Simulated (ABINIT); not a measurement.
# How NaI absorbs and reflects light

Wanted: where NaI starts to absorb, how strongly, and its refractive index.

Method: DFT, PBE, plane waves with norm-conserving potentials (PseudoDojo), scalar-relativistic, independent-particle linear optical response without local fields, in ABINIT 10.8.3.

## Step 1: The starting structure

Symmetry: Fm-3m, No. 225, cubic system. The conventional cell has a = 6.473 Å, b = 6.473 Å, c = 6.473 Å, α = 90.00°, β = 90.00°, γ = 90.00°. I has 6 Na at 3.24 Å nearest. Na has 6 I at 3.24 Å nearest. Farther neighbours and most contacts between anions are not listed.

As a file:

```cif
data_structure
_symmetry_space_group_name_H-M 'Fm-3m'
_symmetry_Int_Tables_number 225
_cell_length_a 6.4728
_cell_length_b 6.4728
_cell_length_c 6.4728
_cell_angle_alpha 90.000
_cell_angle_beta 90.000
_cell_angle_gamma 90.000
_cell_volume 271.19
loop_
_atom_site_label
_atom_site_type_symbol
_atom_site_symmetry_multiplicity
_atom_site_Wyckoff_symbol
_atom_site_fract_x
_atom_site_fract_y
_atom_site_fract_z
_atom_site_occupancy
I1 I 4 b 0.50000 0.00000 0.00000 1
Na1 Na 4 a 0.00000 0.00000 0.00000 1
```

## Step 2: Ground state, bands and velocity matrix elements

First the ground state: is it a metal or has it a gap?

This step: DFT, PBE, plane waves with norm-conserving potentials (PseudoDojo), scalar-relativistic, ground state, bands at fixed density and velocity matrix elements (ABINIT 10.8.3).

File run.abi:

```
# ground state, bands on a dense mesh, and the derivatives d/dk of the wave functions
ndtset 3

ngkpt1 6 6 6
shiftk1 0.0 0.0 0.0
tolvrs1 1.0d-12
nband1 12
prtden1 1

iscf2 -2
getden2 1
ngkpt2 9 9 9
shiftk2 0.0 0.0 0.0
kptopt2 1
nband2 39
nbdbuf2 4
tolwfr2 1.0d-14

optdriver3 8
wfk_task3 "wfk_ddk"
prtevk3 1
getwfk3 2
getden3 1
iscf3 -2
ngkpt3 9 9 9
shiftk3 0.0 0.0 0.0
kptopt3 1
nband3 39

nshiftk 1
occopt 3
tsmear 0.001837
ecut 45.0
nstep 80
iomode 3
chksymbreak 0
chkprim 0
chksymtnons 0
acell 3*1.0 Angstrom
rprim
  0.000000000000 3.236400000000 3.236400000000
  3.236400000000 0.000000000000 3.236400000000
  3.236400000000 3.236400000000 0.000000000000
natom 2
ntypat 2
znucl 53 11
typat 1 2
xred
  0.500000000000 0.500000000000 0.500000000000
  0.000000000000 0.000000000000 0.000000000000
pseudos "I.upf, Na.upf"
```

Command:

```bash
$ mpirun -n 4 abinit run.abi
```

Numbers of over 12 decimals in the logs are rounded to 6 here.

The program printed:

```text
DATASET    1 : space group Fm -3 m (#225); Bravais cF (face-center cubic)
 DATASET    2 : space group Fm -3 m (#225); Bravais cF (face-center cubic)
 DATASET    3 : space group Fm -3 m (#225); Bravais cF (face-center cubic)
            ngfft          54      54      54
                         0.11111    0.11111    0.05556    0.02778    0.11111    0.05556
                         0.01389    0.11111    0.11111    0.05556
                         0.03292    0.03292    0.03292    0.03292    0.03292    0.03292
                         0.01646    0.00823    0.03292    0.03292    0.03292    0.03292
                         0.01646    0.00823    0.03292    0.03292    0.01646    0.00823
                         0.01646    0.03292    0.06584    0.06584    0.03292    0.06584
                         0.06584    0.03292    0.03292    0.03292    0.03292
                         0.03292    0.03292    0.03292    0.03292    0.03292    0.03292
                         0.01646    0.00823    0.03292    0.03292    0.03292    0.03292
                         0.01646    0.00823    0.03292    0.03292    0.01646    0.00823
                         0.01646    0.03292    0.06584    0.06584    0.03292    0.06584
                         0.06584    0.03292    0.03292    0.03292    0.03292
== DATASET  1 ==================================================================
 Real(R)+Recip(G) space primitive vectors, cartesian coordinates (Bohr,Bohr^-1):
 R(1)=  0.0000000  6.1159096  6.1159096  G(1)= -0.0817540  0.0817540  0.0817540
 R(2)=  6.1159096  0.0000000  6.1159096  G(2)=  0.0817540 -0.0817540  0.0817540
 R(3)=  6.1159096  6.1159096  0.0000000  G(3)=  0.0817540  0.0817540 -0.0817540
 Unit cell volume ucvol=  4.5752326E+02 bohr^3
 Angles (23,13,12)=  6.00000000E+01  6.00000000E+01  6.00000000E+01 degrees
 getcut: wavevector=  0.0000  0.0000  0.0000  ngfft=  54  54  54
     iter   Etot(hartree)      deltaE(h)  residm     vres2
 ETOT  1  -58.669128887516    -5.867E+01 3.607E-01 6.438E+01
 ETOT  2  -58.744727767724    -7.560E-02 1.599E-03 7.798E+00
 ETOT  3  -58.745406633577    -6.789E-04 2.765E-04 5.854E-01
 ETOT  4  -58.745463536769    -5.690E-05 1.625E-04 1.868E-01
 ETOT  5  -58.745471233269    -7.697E-06 2.175E-05 6.717E-03
 ETOT  6  -58.745471452790    -2.195E-07 2.862E-05 9.994E-05
 ETOT  7  -58.745471457520    -4.730E-09 3.679E-06 1.563E-06
 ETOT  8  -58.745471457600    -7.943E-11 5.389E-06 2.662E-08
 ETOT  9  -58.745471457597     2.068E-12 6.605E-07 1.319E-10
 ETOT 10  -58.745471457598    -2.700E-13 1.031E-06 2.831E-12
 ETOT 11  -58.745471457607    -8.967E-12 1.198E-07 8.328E-14
 At SCF step   11       vres2   =  8.33E-14 < tolvrs=  1.00E-12 =>converged.
 Cartesian components of stress tensor (hartree/bohr^3)
  sigma(1 1)= -1.41996146E-05  sigma(3 2)=  0.00000000E+00
  sigma(2 2)= -1.41996146E-05  sigma(3 1)=  0.00000000E+00
  sigma(3 3)= -1.41996146E-05  sigma(2 1)=  0.00000000E+00
 Mean square residual over all n,k,spin=   63.744E-11; max=  11.981E-08
 Fermi (or HOMO) energy (hartree) =   0.06664   Average Vxc (hartree)=  -0.28324
 Eigenvalues (hartree) for nkpt=  16  k points:
 kpt#   1, nband= 12, wtk=  0.00463, kpt=  0.0000  0.0000  0.0000 (reduced coord)
  -1.85327   -0.82144   -0.82144   -0.82144   -0.40100    0.00393    0.00393    0.00393
   0.13767    0.29665    0.29665    0.29665
   2.00000    2.00000    2.00000    2.00000    2.00000    2.00000    2.00000    2.00000
   0.00000    0.00000    0.00000    0.00000
kinetic             :  3.10150179069416E+01
hartree             :  2.14416434159123E+01
xc                  : -1.08882942533704E+01
Ewald energy        : -2.99766697443574E+01
psp_core            :  9.97769128881818E-01
local_psp           : -5.84354076576307E+01
non_local_psp       : -1.28995302539839E+01
internal            : -5.87454714576067E+01
'-kT*entropy'       :  1.25262822077192E-15
total_energy        : -5.87454714576067E+01
total_energy_eV     : -1.59854571403519E+03
 Cartesian components of stress tensor (hartree/bohr^3)
  sigma(1 1)= -1.41996146E-05  sigma(3 2)=  0.00000000E+00
  sigma(2 2)= -1.41996146E-05  sigma(3 1)=  0.00000000E+00
  sigma(3 3)= -1.41996146E-05  sigma(2 1)=  0.00000000E+00
-Cartesian components of stress tensor (GPa)         [Pressure=  4.1777E-01 GPa]
== DATASET  2 ==================================================================
 Real(R)+Recip(G) space primitive vectors, cartesian coordinates (Bohr,Bohr^-1):
 R(1)=  0.0000000  6.1159096  6.1159096  G(1)= -0.0817540  0.0817540  0.0817540
 R(2)=  6.1159096  0.0000000  6.1159096  G(2)=  0.0817540 -0.0817540  0.0817540
 R(3)=  6.1159096  6.1159096  0.0000000  G(3)=  0.0817540  0.0817540 -0.0817540
 Unit cell volume ucvol=  4.5752326E+02 bohr^3
 Angles (23,13,12)=  6.00000000E+01  6.00000000E+01  6.00000000E+01 degrees
 getcut: wavevector=  0.0000  0.0000  0.0000  ngfft=  54  54  54
 Mean square residual over all n,k,spin=   44.253E-16; max=  99.904E-16
 Eigenvalues (hartree) for nkpt=  35  k points:
 kpt#   1, nband= 39, wtk=  0.00137, kpt=  0.0000  0.0000  0.0000 (reduced coord)
  -1.85327   -0.82144   -0.82144   -0.82144   -0.40100    0.00393    0.00393    0.00393
   0.13767    0.29665    0.29665    0.29665    0.36506    0.36506    0.39121    0.43153
   0.43153    0.43153    0.59912    0.82530    0.82530    0.82530    0.85002    0.85002
   0.85002    0.86579    0.86579    0.86579    0.91947    0.91947    1.07641    1.07641
   1.08791    1.15420    1.15420    1.15420    1.19487    1.22382    1.22382
== DATASET  3 ==================================================================
            ngfft          54      54      54
                         0.11111    0.11111    0.05556    0.02778    0.11111    0.05556
                         0.01389    0.11111    0.11111    0.05556
                         0.03292    0.03292    0.03292    0.03292    0.03292    0.03292
                         0.01646    0.00823    0.03292    0.03292    0.03292    0.03292
                         0.01646    0.00823    0.03292    0.03292    0.01646    0.00823
                         0.01646    0.03292    0.06584    0.06584    0.03292    0.06584
                         0.06584    0.03292    0.03292    0.03292    0.03292
                         0.03292    0.03292    0.03292    0.03292    0.03292    0.03292
                         0.01646    0.00823    0.03292    0.03292    0.03292    0.03292
                         0.01646    0.00823    0.03292    0.03292    0.01646    0.00823
                         0.01646    0.03292    0.06584    0.06584    0.03292    0.06584
                         0.06584    0.03292    0.03292    0.03292    0.03292
[shortened to cell, iterations, levels, energies and stress; the echo of variables, forces, comments, warnings and credits are left out]
```

Wall time 84 s (4 MPI ranks of Intel Xeon Platinum 8488C (Sapphire Rapids), shared host); peak memory 0.15 GiB; 5.6 min of CPU time.

Read-outs, printed or worked out from the files:

| Quantity | Value |
| --- | --- |
| total energy | -58.75 Ha |
| gap on the k-mesh | 3.639 eV |
| direct gap on the mesh | 3.639 eV |

There is a gap, 3.64 eV on this mesh (points off the mesh can give less), so no carriers' term is needed.

## Step 3: Optical response

With the density converged, the vertical transitions are summed over the zone.

This step: DFT, PBE, plane waves with norm-conserving potentials (PseudoDojo), scalar-relativistic, independent-particle linear optical response without local fields (ABINIT 10.8.3).

File optic.abi:

```
&FILES
 ddkfile_1 = 'runo_DS3_1_EVK.nc',
 ddkfile_2 = 'runo_DS3_2_EVK.nc',
 ddkfile_3 = 'runo_DS3_3_EVK.nc',
 wfkfile = 'runo_DS2_WFK.nc'
/
&PARAMETERS
 broadening = 0.001837,
 domega = 0.0020212,
 maxomega = 0.80849,
 scissor = 0.0,
 tolerance = 0.002,
 nband_sum = 35
/
&COMPUTATIONS
 num_lin_comp = 1,
 lin_comp = 11,
 num_nonlin_comp = 0,
 num_linel_comp = 0,
 num_nonlin2_comp = 0
/
```

Command:

```bash
$ optic optic.abi
```

The program printed:

```text

 OPTIC has originally been developed by
 S. Sharma, J. K. Dewhurst and C. Ambrosch-Draxl, Phys. Rev. B 67, 165332 (2003), and
 S. Sharma and C. Ambrosch-Draxl, Physica Scripta T 109 (2004).

 rprimd(bohr)      =   0.00000   6.11591   6.11591
                       6.11591   0.00000   6.11591
                       6.11591   6.11591   0.00000
 natom             =       2
 nkpt,mband        =      35      39
 ecut              =  45.00000 Ha
 newocc: new Fermi energy is       0.070928 , with nelect=     16.000000, Number of bisection calls: 7
 Fermi level: 1.9301  (eV)

 fermie            =   0.07093 Ha   1.93005 eV
 Scissor shift     =   0.00000 Ha
 Tolerance on closeness to singularities     =   0.00200 Ha
 Smearing factor      =   0.00184 Ha
 Will use the antiresonant approximation (meaning that the antiresonant terms are neglected)
 Will not perform the bands decomposition
 linear coeffs to be calculated :
 11
 non-linear coeffs to be calculated :

 electronic part of electro-optic coeffs to be calculated :

 non-linear coeffs (V2) to be calculated :

 linear optic matrix elements will be printed :0
 optic : Call pmat2cart
 No scissor shift to be applied. Returning to main optic routine.
 optic : Call linopt
  linopt            1           1
 calculated the component:           1           1   of dielectric function
  with broadening:         (0.000000,1.83700000000000009E-003)
 and scissors shift:   0.000000
 energy window:   81.899383      eV   3.009747      Ha
 optic : Call nlinopt
 optic : Call linelop
 optic : Call nonlinopt

================================================================================

 Calculation completed.
-
program: optic
version: 10.8.3
start_datetime:
end_datetime:
overall_cpu_time:           0.1
overall_wall_time:           0.1
mpi_procs: 1
omp_threads: 1
...
```

The job ended after 0.92 s (1 thread; peak memory 0.05 GiB).

Numbers from this step:

| Property | Result |
| --- | --- |
| electronic dielectric constant ε∞, mean over x, y and z (by symmetry where fewer were run) | 3.749 |
| centre of weight of the strongest loss peak in the window | 13.46 eV |

The Im ε, E ∥ x has structure finer than the step of the table below, so its rows give means over 1 eV, whole bins alone (the curve runs from 0.0550 to 21.9 eV). Peaks (eV: height): 5.8: 10.8, 6.2: 8.42, 6.4: 7.93, 6.9: 6.98, 7.3: 7.50, 7.8: 6.98, 8.2: 6.86.

Sum at mesh points, not converged in k; values under the direct gap are tails of Lorentzian lines. Table of Im ε, E ∥ x by photon energy; means over each step:

```tsv
photon energy (eV)	Im ε, E ∥ x
1	0.00659
2	0.0161
3	0.0450
4	0.611
5	2.13
6	7.17
7	6.00
8	5.65
9	3.30
10	1.75
11	0.923
12	0.755
13	0.559
14	0.648
15	0.617
16	0.449
17	0.330
18	0.254
19	0.169
20	0.145
21	0.160
```

The reflectivity at normal incidence, E ∥ x has structure finer than the step of the table below, so its rows give means over 0.5 eV, whole bins alone (the curve runs from 0.0550 to 21.9 eV). Peaks (eV: height): 8.80: 46.5, 9.24: 52.7, 9.62: 53.4, 9.84: 50.7, 10.34: 50.6, 10.78: 57.9, 11.82: 47.4.

Sum at mesh points, not converged in k. Table of reflectivity at normal incidence, E ∥ x by photon energy; means over each step:

```tsv
photon energy (eV)	reflectivity at normal incidence, E ∥ x (%)
0.5	10.2
1.0	10.4
1.5	10.7
2.0	11.2
2.5	11.9
3.0	13.0
3.5	14.7
4.0	16.8
4.5	18.1
5.0	21.9
5.5	29.5
6.0	30.7
6.5	28.8
7.0	27.8
7.5	32.5
8.0	34.6
8.5	42.1
9.0	41.2
9.5	46.3
10.0	39.4
10.5	47.0
11.0	46.3
11.5	33.4
12.0	29.5
12.5	23.5
13.0	28.5
13.5	11.2
14.0	19.7
14.5	12.2
15.0	14.6
15.5	14.9
16.0	15.4
16.5	12.6
17.0	10.4
17.5	10.1
18.0	7.77
18.5	7.55
19.0	5.49
19.5	4.19
20.0	3.19
20.5	2.71
21.0	3.02
21.5	2.69
```

The loss function −Im 1/ε at q → 0, E ∥ x has structure finer than the step of the table below, so its rows give means over 0.5 eV, whole bins alone (the curve runs from 0.0550 to 21.9 eV). Peaks (eV: height): 13.31: 3.15, 14.35: 2.39, 16.00: 2.59, 16.22: 2.98, 16.55: 3.09, 16.83: 2.52, 17.60: 2.52.

Sum at mesh points, not converged in k; values under the direct gap are tails of Lorentzian lines. Loss function −Im 1/ε at q → 0, E ∥ x against energy loss; means over each step:

```tsv
energy loss (eV)	loss function −Im 1/ε at q → 0, E ∥ x
0.5	2.2e-4
1.0	4.5e-4
1.5	6.9e-4
2.0	9.7e-4
2.5	0.00132
3.0	0.00187
3.5	0.00768
4.0	0.0196
4.5	0.0247
5.0	0.0350
5.5	0.0469
6.0	0.106
6.5	0.143
7.0	0.153
7.5	0.153
8.0	0.170
8.5	0.182
9.0	0.242
9.5	0.275
10.0	0.376
10.5	0.368
11.0	0.646
11.5	0.870
12.0	1.24
12.5	1.37
13.0	1.58
13.5	1.70
14.0	1.43
14.5	1.69
15.0	1.50
15.5	1.72
16.0	2.18
16.5	2.07
17.0	1.92
17.5	1.91
18.0	1.51
18.5	1.41
19.0	0.884
19.5	0.689
20.0	0.527
20.5	0.550
21.0	0.542
21.5	0.424
```

From ε follow the optical constants at some laser and lamp lines:

```tsv
wavelength (nm)	n	k	R (%)	1/α
1064	1.96	0.002	10.5	43 µm
800	1.98	0.003	10.8	23 µm
633	2.00	0.004	11.2	13 µm
450	2.09	0.007	12.4	5.1 µm
405	2.14	0.009	13.1	3.4 µm
308	2.50	0.145	18.6	169 nm
248	2.80	0.390	23.2	51 nm
```

Below the direct gap, k and the depth come from the tails of the Lorentzian lines, not from transitions.

Rows near the edge hang on the gap, which this functional as a rule makes too small, and phonon-assisted absorption is left out.

## Step 4: Results

| Quantity | Value |
| --- | --- |
| electronic dielectric constant ε∞, mean over x, y and z (by symmetry where fewer were run) (independent particles) | 3.75 |
| centre of weight of the strongest loss peak in the window, first axis | 13.5 eV |

What this shows: At this level (PBE, independent particles) NaI has ε∞ = 3.75 and n = 1.95 at 1550 nm. On the mesh the gap is 3.64 eV and the least direct gap 3.64 eV. Excitons and phonon-assisted transitions are missing, and so are local fields; PBE gaps are as a rule too small, which pulls the onset down and ε∞ up. Spin-orbit coupling is left out although heavy atoms are present. The sum runs over mesh points 0.19 Å⁻¹ apart with no interpolation, so peaks are partly noise of the mesh and static values carry its error. Besides steps told in other documents, this task had 1 run with a known fault of program or setting; those not told in a step above aren't shown.

[Logs are printed without paths, hosts, clocks, repeated set-up lines and the standing remarks that a program may print on its own settings, such as how far it seeks lower states.]

[Hosts, paths, dates, database ids (printed as entryN), source tags and the programs' standing remarks are cut or masked in the printed files.]
